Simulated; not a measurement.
# Bands by layer and vacuum level of monolayer T-CdI2, strain -3 %

How far below the vacuum do the levels of monolayer T-CdI2, strain -3 % lie, and where along the normal do they sit? Spin–orbit coupling is left out of the bands unless a step names it.

Main program and level: unnamed code; DFT, PBEsol, plane-wave PAW, scalar-relativistic; PAW set soft_1.

**1. Starting point**

The cell holds 3 atoms: 2 I and 1 Cd. Its edges and angles: a = 4.117 Å, b = 4.117 Å, c = 18.419 Å, α = 90.0°, β = 90.0°, γ = 120.0°. It derives from CdI2. How the cell was made: sheets cut from a layered crystal; 1 sheet; biaxial strain (%): -3. Regions: L1, 1 atom (1 I); L2, 1 atom (1 Cd); L3, 1 atom (1 I). Vacuum lies along c.

**2. Relaxation**

Levels and vacuum steps follow bond lengths, so the atoms are relaxed first. A dispersion term is on.

Contents of input.yaml:

```yaml
crystal:
  lattice:
    - [4.11668, 0.0, 0.0]
    - [-2.05834, 3.5651494596, 0.0]
    - [0.0, 0.0, 18.4185256]
  atoms:
    - { symbol: I, position: [0.333333333, 0.666666667, 0.592801283] }
    - { symbol: Cd, position: [0.0, 0.0, 0.5] }
    - { symbol: I, position: [0.666666667, 0.333333333, 0.407198717] }
kpoints:
  mp_grid: { grid: [6, 6, 1] }
scf:
  occupations: { method: fermi_dirac, width: 0.02 }
  n_extra_bands: 8
hamiltonian:
  xc: pbesol
  pseudopotentials: { kind: paw, paw: { folder: soft_1 }, xc_functional: pbe }
  dispersion: d3bj
output:
  forces: true
  write_potential: true
  volumetric_format: []
relax:
  f_tol: 0.03
  max_steps: 45
```

Launch:

```sh
> dft run input.yaml --threads 4 --pin off --max-ram 11264MiB --backend cpu --events-out ev --progress --plain --runs-dir out
```

Numbers of over 12 decimals in the logs are rounded to 6 here.

Output:

```text
scf.n_extra_bands = 8 over 27 filled bands (N_el = 54.0): the run solves 35 bands
Engine: dft, x86_64-unknown-linux-gnu
Pseudopotentials: kind: paw
Pseudopotential: I, paw, valence charge 17, recommended cutoff 420 eV (normal), soft_1/I.paw
Pseudopotential: Cd, paw, valence charge 20, recommended cutoff 420 eV (normal), soft_1/Cd.paw
Functional definition: PBEsol
  exchange = pbesol_x
  correlation = pbesol_c
Crystal: 3 atoms, lattice volume = 270.321 Å³
Basis set: ecut = 420 eV, 5209 PW (Γ), exchange–correlation on 60×60×250 points (8 copies of the dense FFT grid, shifted against one another)
Bands: 35, of which v1, the nominal top of the filled ones, is band 27 counted from 1 (26 counted from 0)
Symmetry: 12 space group operations
Space group: P-3m1 (ITA 164), of the structure as read, at distance tolerance 6.5e-5 Å
k-points: 7 of 36
Non-local potential: I, projectors of the file, l = 0: 2, l = 1: 2, l = 2: 2, l = 3: 1
Non-local potential: Cd, projectors of the file, l = 0: 3, l = 1: 2, l = 2: 2, l = 3: 1
PAW form: soft (Blöchl's): semilocal exchange-correlation on the pseudo side does not see the compensation charge
PAW frozen core: I, regenerated for the run's functional, and the local potential with it (the file was generated under x = pbe(κ = 0.804, μ = 0.219515), c = pbe(β = 0.066725))
PAW frozen core: Cd, regenerated for the run's functional, and the local potential with it (the file was generated under x = pbe(κ = 0.804, μ = 0.219515), c = pbe(β = 0.066725))
PAW one-centre angular grid: I, 590 points (default); XC on 64 Gauss nodes
PAW one-centre angular grid: Cd, 590 points (default); XC on 64 Gauss nodes
Initial density: superposition of atomic densities (neutral atoms: chi_scale 0, normalization atom)
Initial wavefunctions: pseudopotential atomic-orbital guess
Functional: x = pbesol(κ = 0.804, μ = 0.123457), c = pbesol(β = 0.046)
iter 1 solved again at ethr=1.91e-3 eV; its pass at ethr=3.10e-3 eV (dr2=1.03e0 eV) is discarded
SCF iter   1: F=—  HF=-23051.498761 eV  |F-HF|=—  |Δ(HF+E_count)|=         —  Δρ=1.22e-2  dr2=9.78e-1  ethr=1.91e-3  ⟨swp⟩=1.3  Hψ=1588  notcnv=0
preconditioner: auto → Resta (q_TF=auto, 2.086 Å⁻¹)  ε∞=2.0  [insulator: Δε(μ)=2.778 eV  Ē_g=11.568 eV  σ=0.020 eV  W_gap=1.00  n_scr=54 (ndim 8)  ℏωp=11.5 eV  f_vac=0.627  D(μ)=0.00/eV (n_scr^D=0)  ε∞_Penn≈2.0  vacuum switching on, ρ_ref=9.7e-3 e/Å³]
SCF iter   2: F=—  HF=-23051.217755 eV  |F-HF|=—  |Δ(HF+E_count)|=   2.81e-1  Δρ=6.15e-3  dr2=8.79e-2  ethr=1.81e-3  ⟨swp⟩=4.0  Hψ=445  notcnv=0
SCF iter   3: F=—  HF=-23051.192364 eV  |F-HF|=—  |Δ(HF+E_count)|=   2.54e-2  Δρ=2.51e-3  dr2=1.57e-2  ethr=1.63e-4  ⟨swp⟩=3.0  Hψ=431  notcnv=0  defer=17
SCF iter   4: F=—  HF=-23051.189124 eV  |F-HF|=—  |Δ(HF+E_count)|=   3.24e-3  Δρ=4.91e-4  dr2=4.28e-4  ethr=2.90e-5  ⟨swp⟩=3.0  Hψ=367  notcnv=0  defer=17
SCF iter   5: F=—  HF=-23051.189253 eV  |F-HF|=—  |Δ(HF+E_count)|=   1.29e-4  Δρ=1.38e-4  dr2=3.79e-5  ethr=7.93e-7  ⟨swp⟩=2.0  Hψ=319  notcnv=0  defer=17
SCF iter   6: F=-23051.189252 eV  HF=-23051.189254 eV  |F-HF|=2.03e-6  |Δ(HF+E_count)|=   1.11e-6  Δρ=3.75e-5  dr2=3.54e-6  ethr=4.17e-8  ⟨swp⟩=12.0  Hψ=2150  notcnv=0
SCF 1 converged in 6 iterations: F = -23051.189252 eV  dr2 = 3.54e-6
  greatest PAW one-centre occupation: 1.000 electrons in one spin orbital (limit 2), on the Cd atom at site 1 (counted from 0), in its partial waves of l = 0
relax step   1: F+E_penalty+E_count = -23051.18925230 eV  Δ(F+E_penalty+E_count) = +0.000e0 eV  max|allowed force component| = 1.742e-1 eV/Å  Δτ_max = 0.0000 Å  (6 SCF iters, dr2 threshold 2.25e-5 eV, accepted)
Initial density: handed on by an earlier stage of this run
Initial wavefunctions: those handed on with the density
iter 1 solved again at ethr=9.15e-6 eV; its pass at ethr=3.10e-3 eV (dr2=4.94e-3 eV) is discarded
SCF iter   1: F=—  HF=-23051.191466 eV  |F-HF|=—  |Δ(HF+E_count)|=         —  Δρ=9.57e-4  dr2=3.01e-3  ethr=9.15e-6  ⟨swp⟩=3.0  Hψ=1021  notcnv=0  defer=18
preconditioner: auto → Resta (q_TF=auto, 2.086 Å⁻¹)  ε∞=1.9  [insulator: Δε(μ)=2.274 eV  Ē_g=11.859 eV  σ=0.020 eV  W_gap=1.00  n_scr=54 (ndim 8)  ℏωp=11.5 eV  f_vac=0.624  D(μ)=0.00/eV (n_scr^D=0)  ε∞_Penn≈1.9  vacuum switching on, ρ_ref=1.0e-2 e/Å³]
SCF iter   2: F=—  HF=-23051.190826 eV  |F-HF|=—  |Δ(HF+E_count)|=   6.40e-4  Δρ=4.54e-4  dr2=4.59e-4  ethr=5.58e-6  ⟨swp⟩=2.3  Hψ=298  notcnv=0  defer=18
SCF iter   3: F=—  HF=-23051.190680 eV  |F-HF|=—  |Δ(HF+E_count)|=   1.46e-4  Δρ=1.76e-4  dr2=8.48e-5  ethr=8.49e-7  ⟨swp⟩=2.0  Hψ=290  notcnv=0  defer=18
SCF iter   4: F=—  HF=-23051.190672 eV  |F-HF|=—  |Δ(HF+E_count)|=   7.13e-6  Δρ=3.52e-5  dr2=3.16e-6  ethr=1.57e-7  ⟨swp⟩=2.0  Hψ=297  notcnv=0  defer=18
SCF iter   5: F=-23051.190673 eV  HF=-23051.190673 eV  |F-HF|=3.34e-7  |Δ(HF+E_count)|=   1.05e-6  Δρ=1.57e-5  dr2=5.51e-7  ethr=3.51e-9  ⟨swp⟩=11.0  Hψ=1747  notcnv=0
SCF 2 converged in 5 iterations: F = -23051.190673 eV  dr2 = 5.51e-7
relax step   2: F+E_penalty+E_count = -23051.19067315 eV  Δ(F+E_penalty+E_count) = -1.421e-3 eV  max|allowed force component| = 1.438e-1 eV/Å  Δτ_max = 0.0572 Å  (5 SCF iters, dr2 threshold 1.90e-6 eV, accepted)
SCF iter   1: F=—  HF=-23051.194718 eV  |F-HF|=—  |Δ(HF+E_count)|=         —  Δρ=4.43e-4  dr2=6.60e-4  ethr=1.10e-5  ⟨swp⟩=6.4  Hψ=660  notcnv=0  defer=18
preconditioner: auto → Resta (q_TF=auto, 2.086 Å⁻¹)  ε∞=1.9  [insulator: Δε(μ)=2.313 eV  Ē_g=11.906 eV  σ=0.020 eV  W_gap=1.00  n_scr=54 (ndim 8)  ℏωp=11.5 eV  f_vac=0.627  D(μ)=0.00/eV (n_scr^D=0)  ε∞_Penn≈1.9  vacuum switching on, ρ_ref=1.0e-2 e/Å³]
SCF iter   2: F=—  HF=-23051.194542 eV  |F-HF|=—  |Δ(HF+E_count)|=   1.77e-4  Δρ=2.00e-4  dr2=8.60e-5  ethr=1.22e-6  ⟨swp⟩=2.0  Hψ=331  notcnv=0  defer=18
SCF iter   3: F=—  HF=-23051.194528 eV  |F-HF|=—  |Δ(HF+E_count)|=   1.43e-5  Δρ=8.08e-5  dr2=1.57e-5  ethr=1.59e-7  ⟨swp⟩=3.0  Hψ=325  notcnv=0  defer=18
SCF iter   4: F=-23051.194526 eV  HF=-23051.194526 eV  |F-HF|=1.72e-7  |Δ(HF+E_count)|=   1.59e-6  Δρ=1.80e-5  dr2=8.38e-7  ethr=2.39e-9  ⟨swp⟩=10.0  Hψ=1777  notcnv=0
SCF 3 converged in 4 iterations: F = -23051.194526 eV  dr2 = 8.38e-7
relax step   3: F+E_penalty+E_count = -23051.19452589 eV  Δ(F+E_penalty+E_count) = -3.853e-3 eV  max|allowed force component| = 6.548e-3 eV/Å  Δτ_max = 0.0254 Å  (4 SCF iters, dr2 threshold 1.29e-6 eV, accepted)
iter 1 solved again at ethr=1.55e-9 eV; its pass at ethr=3.10e-3 eV (dr2=8.39e-7 eV) is discarded
SCF iter   1: F=—  HF=-23051.194540 eV  |F-HF|=—  |Δ(HF+E_count)|=         —  Δρ=1.80e-5  dr2=8.39e-7  ethr=1.55e-9  ⟨swp⟩=1.0  Hψ=660  notcnv=0  defer=18
preconditioner: auto → Resta (q_TF=auto, 2.086 Å⁻¹)  ε∞=1.9  [insulator: Δε(μ)=2.319 eV  Ē_g=11.905 eV  σ=0.020 eV  W_gap=1.00  n_scr=54 (ndim 8)  ℏωp=11.5 eV  f_vac=0.627  D(μ)=0.00/eV (n_scr^D=0)  ε∞_Penn≈1.9  vacuum switching on, ρ_ref=1.0e-2 e/Å³]
SCF iter   2: F=—  HF=-23051.194526 eV  |F-HF|=—  |Δ(HF+E_count)|=   1.40e-5  Δρ=7.83e-6  dr2=1.75e-7  ethr=1.55e-9  ⟨swp⟩=2.1  Hψ=406  notcnv=0  defer=18
SCF iter   3: F=-23051.194526 eV  HF=-23051.194526 eV  |F-HF|=2.61e-8  |Δ(HF+E_count)|=   6.68e-8  Δρ=3.84e-6  dr2=4.87e-8  ethr=1.85e-10  ⟨swp⟩=9.6  Hψ=1431  notcnv=0
SCF 4 converged in 3 iterations: F = -23051.194526 eV  dr2 = 4.87e-8
relax step   4: F+E_penalty+E_count = -23051.19452616 eV  Δ(F+E_penalty+E_count) = -2.705e-7 eV  max|allowed force component| = 6.606e-3 eV/Å  Δτ_max = 0.0000 Å  (3 SCF iters, accepted)
NSCF: frozen V_eff on 7 k-points
the band table was solved once a step of the walk had ended and its energy, with any forces and stress, was formed, with the checks that follow a solve (1568 applications of the Hamiltonian). They found nothing against the state; the energy, forces and stress were not computed again (output.eigenvalues in the input reference)
WARN: The output density's exchange-correlation potential varies sharply where the density is thin. Do not read a vacuum level from v_tot or v_xc, or from such a field of the output density. On a cell that repeats whose density bears no net charge and no dipole along the vacuum's axis use v_es (v_loc + v_h of the components); under efield.dipole_correction with no amplitude use v_es + v_field, which holds any externa [...]
SCF converged after 3 iterations
Free energy (F): -23051.194526 eV
Harris-Foulkes:  -23051.194526 eV  (|F-HF|=2.61e-8)
Internal energy: -23051.194526 eV  (E = F + TS)
E sigma→0 (E₀):  -23051.194526 eV
Fermi energy:    -0.005607 eV
--- Per-component energies (eV) ---
  E_band       = -1663.107056
  E_kinetic    = 760.048363
  E_local      = -36453.834484  (includes V_loc(G=0)·N_el)
  E_nonlocal   = 359.352539
  E_hartree    = 17651.905981
  E_xc         = -369.743378
  E_vxc        = -417.244190  (∫ρ·V_xc dr)
  E_paw        = -13437.793619  (= ΣΔE_a)
  E_vpaw       = -1215.256509  (= ΣTr[D̂ρ^β])
  E_aug_tail   = -0.004668  (compensation charges beyond the density's cutoff)
  E_ewald      = 8438.370314
  E_disp       = -0.661807  (pairwise vdW)
  E_core_change = 1.166233  (= ΣΔE_core)
  E_smearing   = -0.000000  (= −TS)
  E_closure    = -0.000000  (closes the sum)
  Σ components = -23051.194526   (vs F -23051.194526, Δ=0.00e0)
--- Forces (eV/Å), atoms counted from 1 ---
  atom   1  I      0.00000000     0.00000000    -0.00660577
  atom   2  Cd    -0.00000000     0.00000000     0.00000000
  atom   3  I     -0.00000000     0.00000000     0.00660577
  max |Σ_I F_I| component: 1.73e-18 eV/Å
--- Band table (eV; the first three rows and the last of 7) ---
  k-point 0: bands = [... 23 lower, -1.4991, -1.4991, -1.1624, -1.1624, 1.8039, 3.2706, 4.6044, 4.6508, ... 4 higher]
  k-point 1: bands = [... 23 lower, -2.2618, -2.0086, -1.8538, -1.2231, 2.3331, 3.8936, 4.6082, 4.8334, ... 4 higher]
  k-point 2: bands = [... 23 lower, -3.0025, -2.4081, -1.9341, -1.3954, 1.6554, 3.8410, 4.7780, 5.5168, ... 4 higher]
  k-point 6: bands = [... 23 lower, -3.8283, -3.6014, -2.0214, -2.0214, 1.8184, 4.6510, 4.6510, 6.3100, ... 4 higher]
--- Relaxed structure (4 steps of the walk, 4 accepted, 0 SCFs on fresh bases) ---
  F+E_penalty+E_count = -23051.19452616 eV   max|allowed force component| = 6.606e-3 eV/Å
  atoms:
    - { symbol: I, position: [0.333333, 0.666667, 0.594526] }
    - { symbol: Cd, position: [0, 0, 0.500000] }
    - { symbol: I, position: [0.666667, 0.333333, 0.405474] }
```

Run time: 12 s. Hardware: 4 threads of Intel Xeon at 2.50GHz (Skylake/Cascade Lake), shared host; peak memory 0.59 GiB.

The steps of the relaxation:

```csv
step,energy less that of the first step (eV),largest force component (eV/Å)
1,0.0000,0.1742
2,-0.0014,0.1438
3,-0.0053,0.0065
4,-0.0053,0.0066
```

Forces are held to the 12 operations that the run works with; a distortion that breaks them can't arise in this run.

The atoms that moved most (Å):

```csv
atom,dx,dy,dz,length
I3,0.000,0.000,-0.032,0.032
I1,0.000,0.000,0.032,0.032
```

The relaxed structure:

```xyz
3
Lattice="4.1167 0.0000 0.0000 -2.0583 3.5651 0.0000 0.0000 0.0000 18.4185" Properties=species:S:1:pos:R:3
I     0.0000    2.3768   10.9503
Cd    0.0000    0.0000    9.2093
I     2.0583    1.1884    7.4682
```

This step gave:

```
free energy                                                         : -23051.1945 eV
Fermi energy                                                        : -0.005607 eV
symmetry operations                                                 : 12
gap on the k-mesh                                                   : 2.319 eV
ionisation potential, upper face                                    : 6.072 eV
upper vacuum level less the lowest empty level (Kohn–Sham affinity) : 3.753 eV
ionisation potential, lower face                                    : 6.072 eV
```

The relaxation ends 1.8 meV an atom lower, with a largest force component of 0.0066 eV/Å.

**3. Bands by layer**

The main run: bands along the zone's path, the projected DOS and the planar potential.

Contents of input.yaml:

```yaml
crystal:
  lattice:
    - [4.1166800002, 0.0, 0.0]
    - [-2.0583400001, 3.5651494594, 0.0]
    - [0.0, 0.0, 18.4185256]
  atoms:
    - { symbol: I, position: [0.3333333333, 0.6666666667, 0.5945263188] }
    - { symbol: Cd, position: [0.0, 0.0, 0.5] }
    - { symbol: I, position: [0.6666666667, 0.3333333333, 0.4054736812] }
kpoints:
  mp_grid: { grid: [6, 6, 1] }
scf:
  occupations: { method: fermi_dirac, width: 0.02 }
  n_extra_bands: 8
hamiltonian:
  xc: pbesol
  pseudopotentials: { kind: paw, paw: { folder: soft_1 }, xc_functional: pbe }
output:
  forces: true
  write_potential: true
  volumetric_format: []
  dos:
    projected: true
    de: 0.05
    e_range: [-30, 12]
    method: { smearing: { sigma: 0.12, scheme: gaussian } }
  eigenstates:
    kpoints:
      - [0.33333333, 0.33333333, 0.0]
      - [0.31666667, 0.31666667, 0.0]
      - [0.3, 0.3, 0.0]
      - [0.28333333, 0.28333333, 0.0]
      - [0.26666667, 0.26666667, 0.0]
      - [0.25, 0.25, 0.0]
      # [... 40 more points ...]
      - [0.36666667, 0.26666667, 0.0]
      - [0.35, 0.3, 0.0]
    e_range: [-8.0, 6.0]
    unfold:
      supercell_matrix: [[1, 0, 0], [0, 1, 0], [0, 0, 1]]
      layers:
        axis: 3
        edges: [0.188301, 0.429105, 0.467424, 0.532576, 0.570895, 0.811699]
```

Output:

```text
[...]
Crystal: 3 atoms, lattice volume = 270.321 Å³
Basis set: ecut = 420 eV, 5209 PW (Γ), exchange–correlation on 60×60×250 points (8 copies of the dense FFT grid, shifted against one another)
Bands: 35, of which v1, the nominal top of the filled ones, is band 27 counted from 1 (26 counted from 0)
Symmetry: 12 space group operations
[...]
k-points: 7 of 36
[...]
SCF iter   8: F=-23050.532719 eV  HF=-23050.532719 eV  |F-HF|=1.45e-8  |Δ(HF+E_count)|=   8.42e-8  Δρ=1.64e-6  dr2=8.41e-9  ethr=1.85e-10  ⟨swp⟩=18.0  Hψ=1904  notcnv=0
SCF 1 converged in 8 iterations: F = -23050.532719 eV  dr2 = 8.41e-9
[...]
NSCF: frozen V_eff on 48 k-points
[...]
SCF converged after 8 iterations
Free energy (F): -23050.532719 eV
[...]
Internal energy: -23050.532719 eV  (E = F + TS)
E sigma→0 (E₀):  -23050.532719 eV
Fermi energy:    -0.005957 eV
[...]
--- Forces (eV/Å), atoms counted from 1 ---
  atom   1  I      0.00000000     0.00000000     0.04515663
  atom   2  Cd     0.00000000     0.00000000     0.00000000
  atom   3  I      0.00000000    -0.00000000    -0.04515663
  max |Σ_I F_I| component: 6.94e-18 eV/Å
--- Band table (eV; the first three rows and the last of 7) ---
  k-point 0: bands = [... 23 lower, -1.4994, -1.4994, -1.1628, -1.1628, 1.8036, 3.2702, 4.6043, 4.6507, ... 4 higher]
  k-point 1: bands = [... 23 lower, -2.2621, -2.0090, -1.8541, -1.2234, 2.3327, 3.8933, 4.6079, 4.8333, ... 4 higher]
  k-point 2: bands = [... 23 lower, -3.0028, -2.4084, -1.9344, -1.3958, 1.6550, 3.8406, 4.7777, 5.5165, ... 4 higher]
  k-point 6: bands = [... 23 lower, -3.8286, -3.6018, -2.0217, -2.0217, 1.8180, 4.6507, 4.6507, 6.3096, ... 4 higher]
```

Wall time 14 s (4 threads); peak memory 0.66 GiB.

This step gave:

- free energy: -23050.5327 eV
- Fermi energy: -0.005957 eV
- zero of energy: valence-band maximum
- share of occupied states in no projected shell: 0.01 of the occupied states in the window
- ionisation potential, upper face: 6.073 eV
- upper vacuum level less the lowest empty level (Kohn–Sham affinity): 3.754 eV
- ionisation potential, lower face: 6.073 eV

A(k,E), total over k along the path and E. Zero: valence-band maximum.

Ten even steps from '_' (0.02 eV⁻¹) to '@' (3.49 eV⁻¹), each cell a mean:
```
++++======++****##**************==::::::------==----==++++++
______........::--==--......--==--------------::----..______
____________________..------::....................__________
____________........____..____....__________________________
......::::----::::----::....::------::..______________......
::::::....__________..::::::..______..::::....__..::--::::::
________________________________________..::::--::..________
____________________________________________________________
____________________________________________________________
____________________....::......____________________________
________......::--++**@@@@@@**==----------::::::::..________
==========++**##****%%**++**%%%%**++======++++++++**++++====
------==++++++++%%%%++==----==**####**++==------::::::------
....--==----==**--..............--==========++++++**==--....
****++====++==..__________________::--::..........::--++****
++++====--..________________________..::--::........::==++++
............::::::::::::::::::::::::::....::--------::......
----------::::..........::::........::::--------------------
____________________________________________........________
____________________________________________________________
____________________________________________________________
____________________________________________________________
```
Columns: k along the path (Å⁻¹) from 0 to 2.41; rows upwards: E (eV) from -6.54 to 5.87.

A(k,E), top over k along the path and E. Zero: valence-band maximum.

Values in eV⁻¹, 12 rows by 16 columns, each cell a mean:
```
0.28 0.26 0.31 0.43 0.53 0.51 0.41 0.45 0.48 0.32 0.31 0.34 0.36 0.33 0.29 0.29
0.03 0.03 0.04 0.06 0.08 0.15 0.23 0.21 0.12 0.11 0.10 0.13 0.15 0.07 0.04 0.03
0.18 0.18 0.19 0.18 0.18 0.20 0.19 0.20 0.19 0.18 0.13 0.05 0.04 0.06 0.14 0.18
0.07 0.05 0.04 0.03 0.03 0.04 0.07 0.06 0.03 0.04 0.10 0.18 0.19 0.18 0.10 0.07
0.02 0.02 0.02 0.03 0.04 0.05 0.07 0.06 0.04 0.04 0.04 0.04 0.04 0.03 0.03 0.02
0.06 0.07 0.09 0.13 0.29 0.54 0.79 0.65 0.38 0.30 0.27 0.24 0.22 0.13 0.07 0.06
0.49 0.50 0.59 0.72 0.80 0.84 0.62 0.75 0.90 0.68 0.55 0.50 0.48 0.51 0.51 0.49
0.32 0.44 0.47 0.52 0.37 0.13 0.12 0.12 0.22 0.44 0.40 0.41 0.43 0.48 0.46 0.32
0.53 0.41 0.30 0.14 0.07 0.06 0.05 0.06 0.07 0.11 0.26 0.27 0.24 0.26 0.36 0.53
0.20 0.20 0.19 0.18 0.17 0.17 0.17 0.17 0.17 0.17 0.19 0.23 0.26 0.24 0.21 0.20
0.03 0.03 0.02 0.02 0.02 0.02 0.02 0.02 0.02 0.02 0.02 0.03 0.04 0.04 0.03 0.03
0.01 0.01 0.01 0.01 0.01 0.01 0.01 0.01 0.01 0.01 0.01 0.01 0.01 0.01 0.01 0.01
```
Columns: k along the path (Å⁻¹) from 0 to 2.41; rows upwards: E (eV) from -6.54 to 5.87.

[end of part 1 of 2]

[Logs are printed without paths, hosts, clocks, repeated set-up lines and the standing remarks that a program may print on its own settings, such as how far it seeks lower states.]

[Hosts, paths, dates, database ids (printed as entryN), source tags and the programs' standing remarks are cut or masked in the printed files.]

[Maps of the electrostatic potential energy from the program leave out the sawtooth potential of an applied field or a dipole correction, so their vacuum need not be flat; work functions include it.]
